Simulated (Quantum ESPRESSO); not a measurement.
# CaF2 (Fluorite): potentials for phonons, part 2 of 3

Wanted: the same phonon run on CaF2 (Fluorite) at several levels.

Quantum ESPRESSO 7.5; DFT LDA, scalar-relativistic, plane waves, PseudoDojo norm-conserving pseudopotentials.

So far. Step 2 (A first look): A gap of 6.9 eV opens on this mesh, so the crystal is taken as an insulator; the start stands at -6.8 GPa. Step 4 (Self-consistent run for the response): The cell stands at -0.011 GPa, close enough for phonons. The relaxed cell has a = 5.320 Å (conventional setting).

## (5) Linear response at Γ

At q = 0 one unit cell holds all displacements; symmetry groups them into irreducible representations that are solved one by one. The response to a field gives ε∞ and the Born charges, which polar modes need.

The input, ph.in:

```
phonons
 &inputph
    prefix='x',
    outdir='./tmp',
    fildyn='g.dyn',
    tr2_ph=1.0d-18,
    epsil=.true.,
 /
0.000000000000 0.000000000000 0.000000000000
```

On the command line:

```
$ OMP_NUM_THREADS=1 mpirun -n 4 ph.x -nk 4 -in ph.in > ph.out
```

Output:

```text
[banners, grids, parts of the stress and lines that vanish by symmetry left out]
[banner, memory and clock lines left out]
Program PHONON v.7.5

     ./tmp/x.save/

     IMPORTANT: XC functional enforced from input :
     Exchange-correlation= PW
                           (   1   4   0   0   0   0   0)
     Any further DFT definition will be discarded
     Please, verify this is what you really want

     G-vector sticks info

     Reading collected, re-writing distributed wavefunctions in ./tmp/

     Number and degeneracy of irreps per q-point
       N         xq(1)         xq(2)         xq(3)   N irreps
       1   0.000000000   0.000000000   0.000000000       3
        3   3   3

     Calculation of q =    0.0000000   0.0000000   0.0000000

     phonons

     bravais-lattice index     =            0
     lattice parameter (alat)  =       7.1094  a.u.
     unit-cell volume          =     254.0825 (a.u.)^3
     number of atoms/cell      =            3
     number of atomic types    =            2
     kinetic-energy cut-off    =      84.0000  Ry
     charge density cut-off    =     336.0000  Ry
     convergence threshold     =      1.0E-18
     beta                      =       0.7000
     number of iterations used =            4
     Exchange-correlation= PW
                           (   1   4   0   0   0   0   0)

     celldm(1)=    7.10935  celldm(2)=    0.00000  celldm(3)=    0.00000
     celldm(4)=    0.00000  celldm(5)=    0.00000  celldm(6)=    0.00000

     crystal axes: (cart. coord. in units of alat)
               a(1) = (  0.0000  0.7071  0.7071 )
               a(2) = (  0.7071  0.0000  0.7071 )
               a(3) = (  0.7071  0.7071  0.0000 )

     reciprocal axes: (cart. coord. in units 2 pi/alat)
               b(1) = ( -0.7071  0.7071  0.7071 )
               b(2) = (  0.7071 -0.7071  0.7071 )
               b(3) = (  0.7071  0.7071 -0.7071 )

     Atoms inside the unit cell:

     Cartesian axes

     site n.  atom      mass           positions (alat units)
        1  Ca     40.0780   tau(    1) = (    0.00000    0.00000    0.00000  )
        2  F      18.9984   tau(    2) = (    0.35355    0.35355    0.35355  )
        3  F      18.9984   tau(    3) = (    1.06066    1.06066    1.06066  )

     Computing dynamical matrix for
                    q = (   0.0000000   0.0000000   0.0000000 )

     49 Sym.Ops. (with q -> -q+G )

     G cutoff =  430.1693  (  26469 G-vectors)     FFT grid: ( 45, 45, 45)
     number of k points=    16
                       cart. coord. in units 2pi/alat
        k(    1) = (   0.0000000   0.0000000   0.0000000), wk =   0.0092593
        k(    2) = (   0.1178511   0.1178511  -0.1178511), wk =   0.0740741
        k(    3) = (   0.2357023   0.2357023  -0.2357023), wk =   0.0740741
        [... further k-points left out ...]

     PseudoPot. # 1 for Ca read from file:
     ./pseudo/Ca.upf
     Pseudo is Norm-conserving + core correction, Zval = 10.0
     Using radial grid of 1724 points,  6 beta functions with:
                l(1) =   0
                l(2) =   0
                l(3) =   1
                l(4) =   1
                l(5) =   2
                l(6) =   2

     PseudoPot. # 2 for F  read from file:
     ./pseudo/F.upf
     Pseudo is Norm-conserving + core correction, Zval =  7.0
     Using radial grid of  824 points,  5 beta functions with:
                l(1) =   0
                l(2) =   0
                l(3) =   1
                l(4) =   1
                l(5) =   2

     Mode symmetry, O_h (m-3m)  point group:

     Electric field:
     Dielectric constant
     Born effective charges as d Force / d E

     Atomic displacements:
     There are    3 irreducible representations

     Representation     1      3 modes -  To be done

     Representation     2      3 modes -  To be done

     Representation     3      3 modes -  To be done

     Alpha used in Ewald sum =   2.8000

     Electric Fields Calculation

      iter #   1   av.it.:   6.7
      thresh= 1.000E-02 alpha_mix =  0.700 |ddv_scf|^2 =  2.109E-08

      iter #   2   av.it.:  13.0
      thresh= 1.452E-05 alpha_mix =  0.700 |ddv_scf|^2 =  2.919E-09

      iter #   3   av.it.:  12.7
      thresh= 5.403E-06 alpha_mix =  0.700 |ddv_scf|^2 =  4.223E-11

      iter #   4   av.it.:  12.9
      thresh= 6.499E-07 alpha_mix =  0.700 |ddv_scf|^2 =  8.184E-13

      iter #   5   av.it.:  12.4
      thresh= 9.046E-08 alpha_mix =  0.700 |ddv_scf|^2 =  1.547E-14

      iter #   6   av.it.:  12.7
      thresh= 1.244E-08 alpha_mix =  0.700 |ddv_scf|^2 =  3.272E-17

      iter #   7   av.it.:  12.2
      thresh= 5.720E-10 alpha_mix =  0.700 |ddv_scf|^2 =  1.497E-18

      iter #   8   av.it.:  12.5
      thresh= 1.224E-10 alpha_mix =  0.700 |ddv_scf|^2 =  8.415E-21

     End of electric fields calculation

          Dielectric constant in cartesian axis

          (       2.364203051      -0.000000000      -0.000000000 )
          (      -0.000000000       2.364203051      -0.000000000 )
          (      -0.000000000      -0.000000000       2.364203051 )

          Effective charges (d Force / dE) in cartesian axis without acoustic sum rule applied (asr)

           atom    1  Ca    Mean Z*:        2.38211
      Ex  (        2.38211        0.00000        0.00000 )
      Ey  (        0.00000        2.38211       -0.00000 )
      Ez  (       -0.00000       -0.00000        2.38211 )
           atom    2  F     Mean Z*:       -1.19062
      Ex  (       -1.19062       -0.00000       -0.00000 )
      Ey  (       -0.00000       -1.19062       -0.00000 )
      Ez  (       -0.00000       -0.00000       -1.19062 )
           atom    3  F     Mean Z*:       -1.19062
      Ex  (       -1.19062       -0.00000       -0.00000 )
      Ey  (       -0.00000       -1.19062        0.00000 )
      Ez  (       -0.00000        0.00000       -1.19062 )

          Effective charges Sum: Mean:        0.00087
              0.00087       -0.00000       -0.00000
             -0.00000        0.00087       -0.00000
             -0.00000       -0.00000        0.00087

          Effective charges (d Force / dE) in cartesian axis with asr applied:
           atom    1  Ca    Mean Z*:        2.38182
      E*x (        2.38182        0.00000        0.00000 )
      E*y (        0.00000        2.38182        0.00000 )
      E*z (        0.00000        0.00000        2.38182 )
           atom    2  F     Mean Z*:       -1.19091
      E*x (       -1.19091       -0.00000       -0.00000 )
      E*y (       -0.00000       -1.19091       -0.00000 )
      E*z (        0.00000       -0.00000       -1.19091 )
           atom    3  F     Mean Z*:       -1.19091
      E*x (       -1.19091       -0.00000       -0.00000 )
      E*y (        0.00000       -1.19091        0.00000 )
      E*z (       -0.00000        0.00000       -1.19091 )

     Representation #   1 modes #   1   2   3

     Self-consistent Calculation

      iter #   1   av.it.:   7.7
      thresh= 1.000E-02 alpha_mix =  0.700 |ddv_scf|^2 =  9.053E-07

      iter #   2   av.it.:  12.8
      thresh= 9.515E-05 alpha_mix =  0.700 |ddv_scf|^2 =  5.996E-09

      iter #   3   av.it.:  12.9
      thresh= 7.743E-06 alpha_mix =  0.700 |ddv_scf|^2 =  2.561E-11

      iter #   4   av.it.:  13.0
      thresh= 5.061E-07 alpha_mix =  0.700 |ddv_scf|^2 =  3.071E-13

      iter #   5   av.it.:  12.7
      thresh= 5.541E-08 alpha_mix =  0.700 |ddv_scf|^2 =  2.365E-16

      iter #   6   av.it.:  12.6
      thresh= 1.538E-09 alpha_mix =  0.700 |ddv_scf|^2 =  9.086E-18

[...]
End of self-consistent calculation

     Convergence has been achieved

     Representation #   2 modes #   4   5   6

     Self-consistent Calculation

[...]
End of self-consistent calculation

     Convergence has been achieved

     Representation #   3 modes #   7   8   9

     Self-consistent Calculation

      iter #   1   av.it.:   7.4
      thresh= 1.000E-02 alpha_mix =  0.700 |ddv_scf|^2 =  8.707E-07

      iter #   2   av.it.:  12.8
      thresh= 9.331E-05 alpha_mix =  0.700 |ddv_scf|^2 =  1.119E-07

      iter #   3   av.it.:  12.7
      thresh= 3.345E-05 alpha_mix =  0.700 |ddv_scf|^2 =  8.976E-10

      iter #   4   av.it.:  12.6
      thresh= 2.996E-06 alpha_mix =  0.700 |ddv_scf|^2 =  3.576E-12

      iter #   5   av.it.:  12.8
      thresh= 1.891E-07 alpha_mix =  0.700 |ddv_scf|^2 =  1.046E-14

      iter #   6   av.it.:  12.8
      thresh= 1.023E-08 alpha_mix =  0.700 |ddv_scf|^2 =  1.152E-16

      iter #   7   av.it.:  13.3
      thresh= 1.073E-09 alpha_mix =  0.700 |ddv_scf|^2 =  3.206E-19

     End of self-consistent calculation

     Convergence has been achieved

     Number of q in the star =    1
     List of q in the star:
          1   0.000000000   0.000000000   0.000000000

          Dielectric constant in cartesian axis

          (       2.364203051      -0.000000000      -0.000000000 )
          (      -0.000000000       2.364203051      -0.000000000 )
          (      -0.000000000      -0.000000000       2.364203051 )

          Effective charges (d Force / dE) in cartesian axis without acoustic sum rule applied (asr)

           atom    1  Ca    Mean Z*:        2.38211
      Ex  (        2.38211        0.00000        0.00000 )
      Ey  (        0.00000        2.38211       -0.00000 )
      Ez  (       -0.00000       -0.00000        2.38211 )
           atom    2  F     Mean Z*:       -1.19062
      Ex  (       -1.19062       -0.00000       -0.00000 )
      Ey  (       -0.00000       -1.19062       -0.00000 )
      Ez  (       -0.00000       -0.00000       -1.19062 )
           atom    3  F     Mean Z*:       -1.19062
      Ex  (       -1.19062       -0.00000       -0.00000 )
      Ey  (       -0.00000       -1.19062        0.00000 )
      Ez  (       -0.00000        0.00000       -1.19062 )

          Effective charges Sum: Mean:        0.00087
              0.00087       -0.00000       -0.00000
             -0.00000        0.00087       -0.00000
             -0.00000       -0.00000        0.00087

          Effective charges (d Force / dE) in cartesian axis with asr applied:
           atom    1  Ca    Mean Z*:        2.38182
      E*x (        2.38182        0.00000        0.00000 )
      E*y (        0.00000        2.38182        0.00000 )
      E*z (        0.00000        0.00000        2.38182 )
           atom    2  F     Mean Z*:       -1.19091
      E*x (       -1.19091       -0.00000       -0.00000 )
      E*y (       -0.00000       -1.19091       -0.00000 )
      E*z (        0.00000       -0.00000       -1.19091 )
           atom    3  F     Mean Z*:       -1.19091
      E*x (       -1.19091       -0.00000       -0.00000 )
      E*y (        0.00000       -1.19091        0.00000 )
      E*z (       -0.00000        0.00000       -1.19091 )

     Diagonalizing the dynamical matrix

     q = (    0.000000000   0.000000000   0.000000000 )

 **************************************************************************
     freq (    1) =      -0.078178 [THz] =      -2.607729 [cm-1]
     freq (    2) =      -0.078178 [THz] =      -2.607729 [cm-1]
     freq (    3) =      -0.078178 [THz] =      -2.607729 [cm-1]
     freq (    4) =       8.358809 [THz] =     278.819848 [cm-1]
     freq (    5) =       8.358809 [THz] =     278.819848 [cm-1]
     freq (    6) =       8.358809 [THz] =     278.819848 [cm-1]
     freq (    7) =      10.180154 [THz] =     339.573384 [cm-1]
     freq (    8) =      10.180154 [THz] =     339.573384 [cm-1]
     freq (    9) =      10.180154 [THz] =     339.573384 [cm-1]
 **************************************************************************

     Mode symmetry, O_h (m-3m)  point group:

     freq (   1-   3) =         -2.6  [cm-1]   --> T_1u G_15  G_4- I
     freq (   4-   6) =        278.8  [cm-1]   --> T_1u G_15  G_4- I
     freq (   7-   9) =        339.6  [cm-1]   --> T_2g G_25' G_5+ R
```

Run time: 69 s. Hardware: 4 MPI ranks of Intel Xeon 6975P-C (Granite Rapids), shared host.

Numbers from this step:

```yaml
miss_of_the_charge_sum_rule: 8.70e-4 e
largest_acoustic_frequency_at_the_zone_centre_before_the_sum_rule: -2.61 cm⁻¹
highest_optical_zone_centre_mode_no_lo_to_term: 339.6 cm⁻¹
lowest_optical_zone_centre_mode: 278.8 cm⁻¹
mean_high_frequency_dielectric_constant: 2.364
largest_born_charge_in_size_third_of_the_trace: 2.382 e
```

Born charge (rows field, columns displacement), before the sum rule (e), principal values of the symmetric part by kind of site:

```
atom  atoms with these values    low  middle   high   mean
 Ca1                        1   2.38    2.38   2.38   2.38
  F2                        2  -1.19   -1.19  -1.19  -1.19
```

In full for F2:

```
-1.19  0.00  0.00
 0.00 -1.19  0.00
 0.00  0.00 -1.19
```

High-frequency dielectric tensor:

```
2.36 0.00 0.00
0.00 2.36 0.00
0.00 0.00 2.36
```

The acoustic modes at Γ come out as far as 2.6 cm⁻¹ from zero, where they should vanish, a small numerical error; the Born charges miss their sum rule by 8.7e-4 e, which is good.

## (6) Modes with the sum rule

A rigid shift of the crystal must cost nothing, but grids and finite bases break this; the acoustic sum rule is imposed before the matrix is diagonalised again. With Born charges the intensities follow, and the static dielectric tensor.

The input, dynmat.in:

```
 &input
    fildyn='g.dyn',
    asr='simple',
    fileig='dynmat.eig',
    lperm=.true.,
 /
```

On the command line:

```
$ dynmat.x -in dynmat.in > dynmat.out
```

Output:

```text
[banner, memory and clock lines left out]
Program DYNMAT v.7.5

     Reading Dynamical Matrix from file g.dyn
     ...Force constants read
     ...epsilon and Z* read
     A direction for q was not specified:TO-LO splitting will be absent

     Polarizability (A^3 units)
     multiply by 0.687411 for Clausius-Mossotti correction
         4.087402   -0.000000   -0.000000
        -0.000000    4.087402   -0.000000
        -0.000000   -0.000000    4.087402

     IR activities are in (D/A)^2/amu units

# mode   [cm-1]    [THz]      IR
    1     -0.00   -0.0000    0.0000
    2     -0.00   -0.0000    0.0000
    3      0.00    0.0000    0.0000
    4    278.83    8.3592    6.7103
    5    278.83    8.3592    6.7103
    6    278.83    8.3592    6.7103
    7    339.59   10.1806    0.0000
    8    339.59   10.1806    0.0000
    9    339.59   10.1806    0.0000

Electronic dielectric permittivity tensor (relative, adimensional)
         2.364203   -0.000000   -0.000000
        -0.000000    2.364203   -0.000000
        -0.000000   -0.000000    2.364203

 ... with zone-center polar mode contributions
         7.253353   -0.000000    0.000000
        -0.000000    7.253353   -0.000000
         0.000000   -0.000000    7.253353

[end of the log left out, with the tail of the file of modes that dynmat.x writes under the same name]
```

Elapsed: 0.67 s, on 1 thread.

This step gave:

- mean static dielectric constant: 7.253

Unit eigenvectors of the mass-weighted matrix after the sum rule; no LO-TO term. Modes at Γ, with each element's share of the kinetic energy:

```
mode  frequency (cm⁻¹)  symmetry  Ca %  F %
   1               0.0  acoustic    51   49
   2               0.0  acoustic    51   49
   3               0.0  acoustic    51   49
   4             278.8       T1u    49   51
   5             278.8       T1u    49   51
   6             278.8       T1u    49   51
   7             339.6       T2g     0  100
   8             339.6       T2g     0  100
   9             339.6       T2g     0  100
```

Displacements in mode 4 (278.8 cm⁻¹), the largest set to 1:
```
Ca1  0.95 -0.10 -0.05
F2  -1.00  0.11  0.05
F3  -1.00  0.11  0.05
```

Displacements in mode 7 (339.6 cm⁻¹), the largest set to 1:
```
Ca1  0.00  0.00  0.00
F2   1.00  0.12 -0.70
F3  -1.00 -0.12  0.70
```

Degenerate modes summed, no LO-TO term. Lines of the infrared spectrum (strongest = 100):

```
position (cm⁻¹)  lines merged  label  IR intensity, relative
            279             3    T1u                     100
            340             3    T2g                     0.0
```

Static dielectric tensor (ions relaxed, fixed cell):

```
7.25 0.00 0.00
0.00 7.25 0.00
0.00 0.00 7.25
```

The rule moves no optical mode by more than 0.1 cm⁻¹.

## (7) The LO-TO splitting (1 0 0)

A longitudinal polar mode sets up a macroscopic field that stiffens it; the term hangs on the direction from which q goes to zero.

The input, dynmat.in:

```
 &input
    fildyn='g.dyn',
    asr='simple',
    fileig='dynmat.eig',
    q(1)=1.0,
    q(2)=0.0,
    q(3)=0.0,
 /
```

On the command line:

```
$ dynmat.x -in dynmat.in > dynmat.out
```

Output:

```text
[banner, memory and clock lines left out]
Program DYNMAT v.7.5

     Reading Dynamical Matrix from file g.dyn
     ...Force constants read
     ...epsilon and Z* read

     Polarizability (A^3 units)
     multiply by 0.687411 for Clausius-Mossotti correction
         4.087402   -0.000000   -0.000000
        -0.000000    4.087402   -0.000000
        -0.000000   -0.000000    4.087402

     IR activities are in (D/A)^2/amu units

# mode   [cm-1]    [THz]      IR
    1     -0.00   -0.0000    0.0000
    2     -0.00   -0.0000    0.0000
    3      0.00    0.0000    0.0000
    4    278.83    8.3592    6.7103
    5    278.83    8.3592    6.7103
    6    339.59   10.1806    0.0000
    7    339.59   10.1806    0.0000
    8    339.59   10.1806    0.0000
    9    488.39   14.6417    6.7103

[end of the log left out, with the tail of the file of modes that dynmat.x writes under the same name]
```

Run time: 0.63 s. Hardware: 1 thread.

This step gave:

| Quantity | Value |
| --- | --- |
| highest mode moved by the LO-TO term | 488.4 cm⁻¹ |

Zone-centre frequencies as printed; negative means imaginary. Modes:

```
mode  frequency (cm⁻¹)
   1                 0
   2                 0
   3                 0
   4             278.8
   5             278.8
   6             339.6
   7             339.6
   8             339.6
   9             488.4
```

The field moves one mode, from 279 to 488 cm⁻¹; the others stay.

(Continued in part 3 of 3.)

[Host names and launcher messages were left out of these logs when they were recorded.]

[Logs are printed without paths, hosts, clocks, repeated set-up lines and the standing remarks that a program may print on its own settings, such as how far it seeks lower states.]

[Hosts, paths, dates, database ids (printed as entryN), source tags and the programs' standing remarks are cut or masked in the printed files.]
